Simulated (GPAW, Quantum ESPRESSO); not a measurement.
# Li2O (Fm-3m): the O K absorption edge, part 2 of 6

Do two independent programs agree on the O K edge of Li2O (Fm-3m)? The same cell and functional are run with XSpectra and with GPAW.

Quantum ESPRESSO 7.5 and GPAW 26.7.0; core-hole supercells, plane-wave PAW PBE.

So far. Step 2 (The field without a hole (Quantum ESPRESSO)): The mesh shows a gap of 5.00 eV, so the hole is first treated in a charged cell, without the excited electron. Step 3 (Spectrum without a core hole, O atom 1 (Quantum …): Main maxima below 24 eV (height): 2.6 eV (1.54), 8.6 eV (3.79), 13.4 eV (0.67), 17.8 eV (1.14) and 21.4 eV (2.03). A K edge sees empty p states on the absorber.

### Step 6. The atom with a core hole (Quantum ESPRESSO)

Level of this step: all-electron atom with a core hole and its PAW potential, PBE, scalar-relativistic (Quantum ESPRESSO).

The frozen core must hold the hole, so the absorber gets a data set of its own.

The input, O.pbe-n-kjpaw-1sch.ld1.in:

```
&input
   title='O', zed=8., rel=1, iswitch=3, dft='PBE',
   config='1s1 2s2 2p5'
/
&inputp
   file_pseudopw='O.pbe-n-kjpaw-1sch.UPF', author='',
   lpaw=.true.,
   pseudotype=3,
   lloc=-1,
   rcloc=1.1,
   which_augfun='PSQ',
   rmatch_augfun_nc=.true.,
   nlcc=.true.,
   new_core_ps=.true.,
   rcore=0.7,
   tm=.true.,
   zval=7,
   lgipaw_reconstruction=.true., use_paw_as_gipaw=.true.
/
4
2S  1  0  2.00  0.00  1.00  1.30  0.0
2S  1  0  0.00  1.00  1.00  1.30  0.0
2P  2  1  5.00  0.00  0.90  1.35  0.0
2P  2  1  0.00  0.05  0.90  1.35  0.0
```

Command:

```console
> ld1.x < O.pbe-n-kjpaw-1sch.ld1.in > O.pbe-n-kjpaw-1sch.ld1.out
```

What it wrote:

```text
     [... banner and references ...]
PAW data will be used for GIPAW calculation
     --------------------------- All-electron run ----------------------------

     O
     scalar relativistic calculation

     atomic number is  8.00
     dft =PBE   lsd =0 sic =0 latt =0  beta=0.20 tr2=1.0E-14
     Exchange-correlation= PBE
                           (   1   4   3   4   0   0   0)
     mesh =1095 r(mesh) =  99.04343 a.u. xmin = -7.00 dx = 0.01250
     1 Ry =  13.60569312 eV, c = 137.03599908

     n l     nl                  e(Ry)          e(Ha)          e(eV)
     1 0     1S 1( 1.00)       -42.2555       -21.1277      -574.9151
     2 0     2S 1( 2.00)        -1.9484        -0.9742       -26.5092
     2 1     2P 1( 5.00)        -0.8534        -0.4267       -11.6109

     final scf error:  9.0E-15 reached in  28 iterations

     Etot =    -110.691273 Ry,     -55.345636 Ha,   -1506.031488 eV

     Ekin =     110.377054 Ry,      55.188527 Ha,    1501.756329 eV
     Encl =    -271.747232 Ry,    -135.873616 Ha,   -3697.309445 eV
     Eh   =      64.143532 Ry,      32.071766 Ha,     872.717207 eV
     Exc  =     -13.464627 Ry,      -6.732313 Ha,    -183.195579 eV

     normalization and overlap integrals

     s(1S/1S) =  1.000000  <r> =   0.1922  <r2> =    0.0497  r(max) =   0.1266
     s(1S/2S) = -0.000243
     s(2S/2S) =  1.000000  <r> =   1.0648  <r2> =    1.3830  r(max) =   0.8151
     s(2P/2P) =  1.000000  <r> =   1.0977  <r2> =    1.6069  r(max) =   0.7104

     ------------------------ End of All-electron run ------------------------

     --------------------- Generating PAW atomic setup --------------------

      Generating local potential from pseudized AE potential:
      Matching radius rcloc =   1.1000

[...]
(   1   4   3   4   0   0   0)
     mesh =1095 r(mesh) =  99.04343 a.u. xmin = -7.00 dx = 0.01250
     1 Ry =  13.60569312 eV, c = 137.03599908

     n l     nl                  e(Ry)          e(Ha)          e(eV)
[...]
final scf error:  9.0E-15 reached in  28 iterations

     Etot =    -110.691273 Ry,     -55.345636 Ha,   -1506.031488 eV

     Ekin =     110.377054 Ry,      55.188527 Ha,    1501.756329 eV
     Encl =    -271.747232 Ry,    -135.873616 Ha,   -3697.309445 eV
     Eh   =      64.143532 Ry,      32.071766 Ha,     872.717207 eV
     Exc  =     -13.464627 Ry,      -6.732313 Ha,    -183.195579 eV

     normalization and overlap integrals

     s(1S/1S) =  1.000000  <r> =   0.1922  <r2> =    0.0497  r(max) =   0.1266
     s(1S/2S) = -0.000243
     s(2S/2S) =  1.000000  <r> =   1.0648  <r2> =    1.3830  r(max) =   0.8151
     s(2P/2P) =  1.000000  <r> =   1.0977  <r2> =    1.6069  r(max) =   0.7104

     ------------------------ End of All-electron run ------------------------

     ---------------------- Testing the pseudopotential ----------------------

     O
     scalar relativistic calculation

     atomic number is  8.00   valence charge is  7.00
     dft = SLA  PW   PBX  PBC   lsd =0 sic =0 latt =0  beta=0.20 tr2=1.0E-14
     mesh =1095 r(mesh) =  99.04343 xmin = -7.00 dx = 0.01250

     n l     nl             e AE (Ry)        e PS (Ry)    De AE-PS (Ry)
     1 0     2S   1( 2.00)       -1.94839       -1.94839        0.00000
     2 1     2P   1( 5.00)       -0.85338       -0.85339        0.00001

     eps = 6.0E-18  iter =  4

     Etot =    -110.691273 Ry,     -55.345636 Ha,   -1506.031488 eV
     Etotps =   -51.563652 Ry,     -25.781826 Ha,    -701.559225 eV

     Ekin =      48.398334 Ry,      24.199167 Ha,     658.492884 eV
     Encl =    -128.343327 Ry,     -64.171663 Ha,   -1746.199920 eV
     Ehrt =      41.845963 Ry,      20.922981 Ha,     569.343330 eV
     Ecxc =     -13.464622 Ry,      -6.732311 Ha,    -183.195520 eV
     (Ecc =      -0.076871 Ry,      -0.038436 Ha,      -1.045890 eV)

     ---------------------- End of pseudopotential test ----------------------
```

Run time: 0.69 s. Hardware: 1 MPI rank of Arm Neoverse V1, shared host; peak memory 0.12 GiB.

Removing the core electron and adding it to the valence shell costs the free atom 534.9 eV.

### Step 7. Supercell with FCH, O atom 1 (Quantum ESPRESSO)

The holes are 5.6 Å apart. The excited electron is left out and a uniform background balances the charge.

The input, scf.in:

```
&control
   calculation='scf', prefix='x', pseudo_dir='../pp', outdir='tmp', tprnfor=.true.
/
&system
   ibrav=0, nat=18, ntyp=3, nbnd=40
   ecutwfc=50, ecutrho=360
   occupations='fixed'
   tot_charge=1
/
&electrons
   conv_thr=1.8e-07, electron_maxstep=120
   mixing_beta=0.5
/
ATOMIC_SPECIES
O0 1.0 O.pbe-n-kjpaw-1sch.UPF
O 1.0 O.pbe-n-kjpaw.UPF
Li 1.0 Li.pbe-sl-kjpaw.UPF
CELL_PARAMETERS angstrom
  -2.30500000 -2.30500000 -4.61000000
  -2.30500000 -2.30500000 4.61000000
  -2.30500000 4.61000000 2.30500000
ATOMIC_POSITIONS crystal
O0   0.00000000 0.00000000 0.00000000
O    0.66666667 0.00000000 0.33333333
O    0.50000000 0.50000000 0.00000000
O    0.33333333 0.00000000 0.66666667
O    0.16666667 0.50000000 0.33333333
O    0.83333333 0.50000000 0.66666667
Li   0.87500000 0.62500000 0.00000000
Li   0.54166667 0.62500000 0.33333333
Li   0.37500000 0.12500000 0.00000000
Li   0.20833333 0.62500000 0.66666667
Li   0.04166667 0.12500000 0.33333333
Li   0.70833333 0.12500000 0.66666667
Li   0.62500000 0.87500000 0.00000000
Li   0.29166667 0.87500000 0.33333333
Li   0.12500000 0.37500000 0.00000000
Li   0.95833333 0.87500000 0.66666667
Li   0.79166667 0.37500000 0.33333333
Li   0.45833333 0.37500000 0.66666667
K_POINTS automatic
4 4 4 0 0 0
```

Command:

```console
> OMP_NUM_THREADS=1 mpirun --oversubscribe --bind-to none -np 4 pw.x -nk 4 -in scf.in > scf.out
```

What it wrote:

```text
     [... banner and references ...]
[banner, memory and clock lines left out]
using ibrav=0 with symmetry is DISCOURAGED, use correct ibrav instead

     G-vector sticks info

     bravais-lattice index     =            0
     lattice parameter (alat)  =      10.6695  a.u.
     unit-cell volume          =     991.7236 (a.u.)^3
     number of atoms/cell      =           18
     number of atomic types    =            3
     number of electrons       =        72.00
     number of Kohn-Sham states=           40
     kinetic-energy cutoff     =      50.0000  Ry
     charge density cutoff     =     360.0000  Ry
     scf convergence threshold =      1.8E-07
     mixing beta               =       0.5000
     number of iterations used =            8  plain     mixing
     Exchange-correlation= SLA  PW   PBX  PBC
                           (   1   4   3   4   0   0   0)

     celldm(1)=  10.669533  celldm(2)=   0.000000  celldm(3)=   0.000000
     celldm(4)=   0.000000  celldm(5)=   0.000000  celldm(6)=   0.000000

     crystal axes: (cart. coord. in units of alat)
               a(1) = (  -0.408248  -0.408248  -0.816497 )
               a(2) = (  -0.408248  -0.408248   0.816497 )
               a(3) = (  -0.408248   0.816497   0.408248 )

     reciprocal axes: (cart. coord. in units 2 pi/alat)
               b(1) = ( -1.020621 -0.204124 -0.612372 )
               b(2) = ( -0.612372 -0.612372  0.612372 )
               b(3) = ( -0.816497  0.816497  0.000000 )

     ../pp/O.pbe-n-kjpaw-1sch.UPF
     Pseudo is Projector augmented-wave + core cor, Zval =  7.0
     Shape of augmentation charge: PSQ
     Using radial grid of 1095 points,  4 beta functions with:
                l(1) =   0
[...]
ethr =  8.45E-10,  avg # of iterations = 10.5

     total energy              =    -442.69406815 Ry
     estimated scf accuracy    <       0.00000406 Ry

     iteration # 13     ecut=    50.00 Ry     beta= 0.50
     Davidson diagonalization with overlap
     ethr =  8.45E-10,  avg # of iterations =  6.0

     End of self-consistent calculation

          k =-0.0000 0.0000 0.0000 (  5881 PWs)   bands (ev):

   -40.4329 -40.3218 -40.3215 -40.3191 -40.3180 -40.2634 -40.1715 -40.1150
   -39.2209 -39.1639 -39.1634 -39.1097 -18.2702 -12.3034 -12.1705 -11.9996
   -11.8789 -11.8771  -3.6473  -3.6445  -3.6290   0.7096   0.8791   0.8808
     1.4607   1.5039   1.7406   1.9101   2.0992   2.1055   2.2986   2.3107
     2.3391   2.9652   3.1462   3.1522   7.9837   9.9430   9.9869  10.2805

     [... bands of 23 further k-points ...]

     highest occupied, lowest unoccupied level (ev):     3.1522    7.8792

!    total energy              =    -442.69406898 Ry
     total all-electron energy =     -1046.056238 Ry
     estimated scf accuracy    <          9.2E-09 Ry

     The total energy is the sum of the following terms:
     one-electron contribution =    -172.22211705 Ry
     hartree contribution      =     103.38588418 Ry
     xc contribution           =     -91.13290849 Ry
     ewald contribution        =    -231.50341335 Ry
     one-center paw contrib.   =     -51.22151427 Ry

     convergence has been achieved in  13 iterations

     Forces acting on atoms (cartesian axes, Ry/au):

     atom    1 type  1   force =    -0.00000000    0.00000000    0.00000000
     atom    2 type  2   force =    -0.00031957    0.00031957    0.00000000
     atom    3 type  2   force =     0.00000000   -0.00000000    0.00000000
[...]
atom   17 type  3   force =    -0.00309959   -0.00195148    0.00311033
     atom   18 type  3   force =    -0.00195148   -0.00309959    0.00311033

     Total force =     0.113808     Total SCF correction =     0.000046

     XML data file, charge density, pseudopotentials, collected wavefunctions
```

Run time: 79 s. Hardware: 4 MPI ranks; peak memory 0.19 GiB.

Energy with the hole: -14232.320 eV, cores included.

(Part 2 of 6 ends here.)

[Banner, clock and machine lines of the logs are left out without a mark of their own.]

[Logs are printed without paths, hosts, clocks, repeated set-up lines and the standing remarks that a program may print on its own settings, such as how far it seeks lower states.]

[Hosts, paths, dates, database ids (printed as entryN), source tags and the programs' standing remarks are cut or masked in the printed files.]

[Lists of maxima count a maximum above −3 eV only where it reaches 4 % of the highest in the window and stands out from its surroundings by 2 % of it (1.5 % where it reaches 55 %); shoulders and weaker maxima are passed over, and of the rest the first, up to two pre-edge ones and the few strongest are named.]
